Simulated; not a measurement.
# Bands by layer and vacuum level of the (100) face of hcp Zn (14-atom slab), part 3 of 3

How far below the vacuum do the levels of the (100) face of hcp Zn (14-atom slab) lie, and where along the normal do they sit?

DFT, PBEsol, plane-wave PAW, default files, scalar-relativistic.

So far, work function, upper face (eV): step 3 (relaxation) 4.34.

### 4. Bands by layer (continued)

The planar mean, electrostatic potential oscillates, so the rows of the table below give means over windows of 2.3 Å about each position, cut where the curve ends. Its maxima inside the range that stand out by 2 % of the span (Å: eV): 8.1: -0.345, 10.4: -2.19, 12.7: -2.63, 15.0: -2.63, 17.3: -2.19, 19.6: -0.345. Its minima: 6.9: -12.3, 9.2: -11.5, 11.5: -9.95, 13.8: -9.97, 16.1: -9.95, 18.4: -11.5, 20.7: -12.3.

From the Fermi level. Planar mean, electrostatic potential against z; means over each step:

z (Å), planar mean, electrostatic potential (eV) and a bar from the least value:
```
     1.15        4.3 ##############################
     3.45        4.3 ##############################
     5.75       -1.0 ###############
     8.05       -6.2 #
    10.35       -6.6 
    12.65       -6.3 #
    14.95       -6.3 #
    17.25       -6.6 
    19.55       -6.1 #
    21.85       -1.3 ###############
    24.15        4.3 ##############################
    26.45        4.3 ##############################
```

Shapes are the site's partial DOS without matrix elements, which overweights lines from ligand s bands. The intensity, Zn L-alpha by emission energy less the core level's binding energy, zero at the Fermi level; read off at these points:

| emission energy less the core level's binding energy (eV) | intensity, Zn L-alpha (% of the unpolarised maximum) |
| --- | --- |
| -12.00 | 1.02 |
| -11.50 | 1.30 |
| -11.00 | 1.71 |
| -10.50 | 2.36 |
| -10.00 | 3.50 |
| -9.50 | 5.81 |
| -9.00 | 11.8 |
| -8.50 | 30.6 |
| -8.00 | 67.0 |
| -7.50 | 96.5 |
| -7.28 | 99.8 |
| -7.00 | 88.1 |
| -6.50 | 41.2 |
| -6.00 | 15.2 |
| -5.50 | 7.55 |
| -5.00 | 4.66 |
| -4.50 | 3.21 |
| -4.00 | 2.37 |
| -3.50 | 1.83 |
| -3.00 | 1.47 |
| -2.50 | 1.20 |
| -2.00 | 0.988 |
| -1.50 | 0.816 |
| -1.00 | 0.681 |
| -0.50 | 0.565 |
| 0.00 | 0.454 |
| 0.50 | 0.368 |
| 1.00 | 0.315 |

Window up to 3.3 eV. Shell moments, by row:

| element | shell | occupied states an atom | centre of occupied part (eV) | rms width of occupied part (eV) | centre up to the window's top (eV) | rms width up to the window's top (eV) |
| --- | --- | --- | --- | --- | --- | --- |
| Zn | 4s | 1.5 | -4.959 | 2.72 | -3.772 | 3.543 |
| Zn | 3d | 9.976 | -7.37 | 0.6154 | -7.356 | 0.7105 |
| Zn | 4p* | 0.5248 | -2.023 | 1.836 | 0.411 | 2.351 |

Shapes are the site's partial DOS without matrix elements, which overweights lines from ligand s bands. Emission peaks, by row:

| line | energy (eV) | height (%) |
| --- | --- | --- |
| Zn L-alpha | -7.3 | 100 |

Recipe: projected DOS times atomic cross section and asymmetry factor (unpolarised light, 54.7° from the beam), occupied states only, Fermi edge at 20 K, a Lorentzian width of 0.1 eV growing by 0 eV per eV of binding energy, and a resolution of 0.45 eV. Each atom is damped by exp[−depth/(λ cos θ)], θ = 60° from the normal, λ from the universal curve. Curves are cut 10 eV under the photon energy, above any shell that the free atom's threshold puts out of reach, or at the lower edge of the window: 11.2 eV at 21.2 eV, 12.1 eV at 40.8 eV, 12.1 eV at 1486.7 eV, 12.1 eV at 5414.7 eV and 12.1 eV at 9251.7 eV. A star in tables and legends marks shells that hold the states left over by the projection (4.4 % of the filled ones), a stand-in for orbitals that the files don't project on. Matrix elements of the solid and inelastic losses aren't modelled, nor non-dipole terms, which matter above 3 keV.

How the area divides among the shells (%):

| shell | 21.2 eV | 40.8 eV | 1486.7 eV | 5414.7 eV | 9251.7 eV |
| --- | --- | --- | --- | --- | --- |
| Zn 4s | 0.7 | 0.9 | 5.1 | 33.6 | 57.7 |
| Zn 3d | 97.8 | 99.0 | 94.4 | 65.1 | 40.9 |
| Zn 4p* | 1.5 | 0.1 | 0.4 | 1.2 | 1.4 |

Cross sections used, in Mb an electron:

| shell | 21.2 eV | 40.8 eV | 1486.7 eV | 5414.7 eV | 9251.7 eV |
| --- | --- | --- | --- | --- | --- |
| Zn 4s | 0.018 | 0.047 | 4.0e-4 | 2.8e-5 | 7.9e-6 |
| Zn 3d | 0.39 | 0.76 | 0.0011 | 8.0e-6 | 8.4e-7 |
| Zn 4p* | 0.12 | 0.013 | 9.7e-5 | 2.9e-6 | 5.4e-7 |

Regions along c: top from 18.4 to 24.9 Å, middle from 11.3 to 16.3 Å. The top region's edge passes close to a layer, so the weights are only a guide.

States with weight above 0.08 nearest the zero at Y of the zone, within the window kept, -8.0 to 3.2 eV (levels that the program groups as degenerate share a row):

| E (eV) | weight, total | weight, top | weight, middle |
| --- | --- | --- | --- |
| -6.83 | 2.00 | 0.93 | 0.06 |
| -6.80 | 2.00 | 0.72 | 0.23 |
| -6.74 | 2.00 | 0.79 | 0.11 |
| -6.62 | 2.00 | 0.41 | 0.65 |
| -6.01 | 2.00 | 0.48 | 0.59 |
| -5.05 | 2.00 | 0.44 | 0.47 |
| -3.70 | 2.00 | 0.40 | 0.76 |
| -1.93 | 2.00 | 0.59 | 0.45 |
| -0.52 | 2.00 | 0.67 | 0.31 |
| 1.83 | 2.00 | 0.43 | 0.70 |

The largest force component on a free atom is 0.043 eV/Å, a little over the usual target of 0.03 eV/Å. At the Fermi level the DOS is 4.61 states/eV a cell.

### 5. Other settings

This step: DFT, PBEsol, plane-wave PAW, default files, scalar-relativistic; changed: scf.initial_density.chi_scale = 0.3, hamiltonian.dispersion = "d4".

Some settings are changed to see whether the read-outs move.

Input file input.yaml:

```yaml
crystal:
  lattice:
    - [2.67, 0.0, 0.0]
    - [0.0, 4.966, 0.0]
    - [0.0, 0.0, 27.644489578]
  atoms:
    - { symbol: Zn, position: [0.75, 0.25, 0.7561352835] }
    - { symbol: Zn, position: [0.25, 0.75, 0.7431281784] }
    - { symbol: Zn, position: [0.25, 0.25, 0.6757507255] }
    - { symbol: Zn, position: [0.75, 0.75, 0.6556095516] }
    - { symbol: Zn, position: [0.75, 0.25, 0.597584335] }
    - { symbol: Zn, position: [0.25, 0.75, 0.569703096] }
    - { symbol: Zn, position: [0.25, 0.25, 0.513940619] }
    - { symbol: Zn, position: [0.75, 0.75, 0.486059381] }
    - { symbol: Zn, position: [0.75, 0.25, 0.430296904] }
    - { symbol: Zn, position: [0.25, 0.75, 0.402415665] }
    - { symbol: Zn, position: [0.25, 0.25, 0.3443904484] }
    - { symbol: Zn, position: [0.75, 0.75, 0.3242492745] }
    - { symbol: Zn, position: [0.75, 0.25, 0.2568718216] }
    - { symbol: Zn, position: [0.25, 0.75, 0.2438647165] }
kpoints:
  mp_grid: { grid: [14, 8, 1] }
scf:
  occupations: { method: fermi_dirac, width: 0.05 }
  n_extra_bands: 13
  initial_density: { chi_scale: 0.3 }
hamiltonian:
  xc: pbesol
  pseudopotentials: { kind: paw }
  dispersion: d4
output:
  forces: true
  write_potential: true
  volumetric_format: []
  dos:
    projected: true
    de: 0.05
    e_range: [-30, 12]
    method: { smearing: { sigma: 0.15, scheme: gaussian } }
```

On the command line:

```bash
> dft run input.yaml --threads 4 --pin off --max-ram 12288MiB --backend cpu --events-out ev --progress --plain --runs-dir out
```

Numbers of over 12 decimals in the logs are rounded to 6 here.

Output:

```text
[...]
Crystal: 14 atoms, lattice volume = 366.544 Å³
Basis set: ecut = 420 eV, 7225 PW (Γ), exchange–correlation on 36×72×384 points (8 copies of the dense FFT grid, shifted against one another)
Bands: 97, of which v1, the nominal top of the filled ones, is band 84 counted from 1 (83 counted from 0)
Symmetry: 8 space group operations
[...]
k-points: 40 of 112
[...]
SCF iter   1: F=—  HF=-45934.720077 eV  |F-HF|=—  |Δ(HF+E_count)|=         —  Δρ=4.10e-2  dr2=5.46e0  ethr=3.10e-3  ⟨swp⟩=12.2  Hψ=21762  notcnv=0  defer=35
[...]
SCF iter  11: F=-45932.966627 eV  HF=-45932.966627 eV  |F-HF|=1.85e-8  |Δ(HF+E_count)|=   8.77e-9  Δρ=1.95e-6  dr2=1.88e-8  ethr=5.95e-11  ⟨swp⟩=19.8  Hψ=40360  notcnv=0
SCF 1 converged in 11 iterations: F = -45932.966627 eV  dr2 = 1.88e-8
[...]
SCF converged after 11 iterations
Free energy (F): -45932.966627 eV
[...]
Internal energy: -45932.929177 eV  (E = F + TS)
E sigma→0 (E₀):  -45932.947902 eV
Entropy (-TS):   -0.037449 eV (-2.675 meV/atom)
Fermi energy:    4.495147 eV
[...]
--- Forces (eV/Å), atoms counted from 1 ---
  atom   1  Zn    -0.00000000     0.00000000    -0.05586340
  atom   2  Zn     0.00000000     0.00000000    -0.08413387
  atom   3  Zn     0.00000000    -0.00000000    -0.03749765
  atom   4  Zn     0.00000000     0.00000000    -0.02590260
  atom   5  Zn     0.00000000    -0.00000000    -0.51326678
  atom   6  Zn     0.00000000    -0.00000000     0.11422185
  atom   7  Zn     0.00000000     0.00000000    -0.04982850
  atom   8  Zn    -0.00000000     0.00000000     0.04982850
  atom   9  Zn     0.00000000     0.00000000    -0.11422185
  atom  10  Zn    -0.00000000     0.00000000     0.51326678
  atom  11  Zn     0.00000000     0.00000000     0.02590260
  atom  12  Zn    -0.00000000     0.00000000     0.03749765
  atom  13  Zn     0.00000000     0.00000000     0.08413387
  atom  14  Zn     0.00000000    -0.00000000     0.05586340
  max |Σ_I F_I| component: 3.47e-17 eV/Å
--- Band table (eV; the first three rows and the last of 40) ---
  k-point 0: bands = [... 80 lower, 1.7812, 2.2508, 2.4111, 2.4601, 2.9539, 3.4655, 3.8634, 4.2653, ... 9 higher]
  k-point 1: bands = [... 80 lower, 1.7112, 2.4885, 2.6944, 3.0067, 3.3760, 3.8532, 4.0480, 4.5572, ... 9 higher]
  k-point 2: bands = [... 80 lower, 1.4329, 1.4660, 2.7434, 2.7969, 4.3926, 4.6267, 4.8657, 5.2514, ... 9 higher]
  k-point 39: bands = [... 80 lower, 2.8230, 2.8230, 3.2709, 3.2709, 4.8400, 4.8400, 5.2174, 5.2174, ... 9 higher]
```

Run time: 32 s. Hardware: 4 threads of Intel Xeon 6975P-C (Granite Rapids), shared host; peak memory 1.7 GiB.

Numbers from this step:

```yaml
free_energy: -45932.9666 eV
energy_at_zero_smearing: -45932.9479 eV
```

The DOS has structure finer than the step of the table below, so its rows give means over 1 eV, whole bins alone (the curve runs from -12.1 to 3.33 eV). Peaks (eV: height): total -7.1: 122; Zn 3d -7.1: 121; Zn 4s -8.3: 4.17, -5.0: 2.96, -3.3: 3.02, -2.3: 2.97; Zn 4p* 0.1: 3.28, 2.4: 5.28, 2.8: 5.02, 3.2: 5.47.

* holds the states left over by the projection beside any projected weight of its own. DOS against E, zero at the Fermi level; means over each step; values in states/eV/cell:

| E (eV) | total | Zn 3d | Zn 4s | Zn 4p* |
| --- | --- | --- | --- | --- |
| -11 | 4.0e-4 | 0 | 3.9e-4 | 0 |
| -10 | 0.626 | 0.0141 | 0.609 | 0.00273 |
| -9 | 2.59 | 0.795 | 1.78 | 0.0121 |
| -8 | 58.1 | 54.8 | 3.09 | 0.207 |
| -7 | 82.7 | 81.2 | 1.32 | 0.161 |
| -6 | 3.36 | 1.33 | 1.94 | 0.0923 |
| -5 | 3.13 | 0.551 | 2.35 | 0.226 |
| -4 | 3.27 | 0.353 | 2.47 | 0.448 |
| -3 | 3.74 | 0.263 | 2.61 | 0.863 |
| -2 | 4.33 | 0.190 | 2.48 | 1.66 |
| -1 | 4.34 | 0.117 | 1.75 | 2.47 |
| 0 | 4.03 | 0.0755 | 1.22 | 2.74 |
| 1 | 4.36 | 0.0816 | 1.65 | 2.63 |
| 2 | 5.24 | 0.0636 | 1.51 | 3.66 |

The two runs compared:

| quantity | this run | base run | difference |
| --- | --- | --- | --- |
| work function, upper face (eV) | 4.3198 | 4.3196 | 2.0e-4 |
| work function, lower face (eV) | 4.3198 | 4.3196 | 2.0e-4 |

The work function move by 0.00 eV at most against the base run, so this change doesn't matter for them.

### 6. What came out

```json
{"work function": "4.32 eV", "Zn 3d centre of the filled part above −10 eV, from the plotted curve, middle": "-7.46 eV", "Zn 3d centre of the filled part above −10 eV, from the plotted curve, layer 1": "-7.24 eV", "Zn 3d centre of the filled part above −10 eV, from the plotted curve, layer 3": "-7.52 eV"}
```

**Reading.** The Fermi level of the (100) face of hcp Zn (14-atom slab) lies 4.32 eV below the vacuum. Only the strongest levels a point were stored, too few to count surface states. At 21.2 eV the valence spectrum has its highest listed peak within 10.8 eV at 7.2 eV (Zn 3d). At 1486.7 eV the valence spectrum has its highest listed peak within 11.7 eV at 7.2 eV (Zn 3d). The shell named is the one with most of the intensity, cross sections included, not always the one with most states there. In the main run, from 1486.7 eV towards hard X-rays the Zn 4s share grows by 53 points, as its cross section falls more slowly with photon energy than those of the shells it gains on. Semilocal functionals put filled localised shells such as Zn 3d too near the top of the filled states.

[Logs are printed without paths, hosts, clocks, repeated set-up lines and the standing remarks that a program may print on its own settings, such as how far it seeks lower states.]

[Hosts, paths, dates, database ids (printed as entryN), source tags and the programs' standing remarks are cut or masked in the printed files.]

[Maps of the electrostatic potential energy from the program leave out the sawtooth potential of an applied field or a dipole correction, so their vacuum need not be flat; work functions include it.]
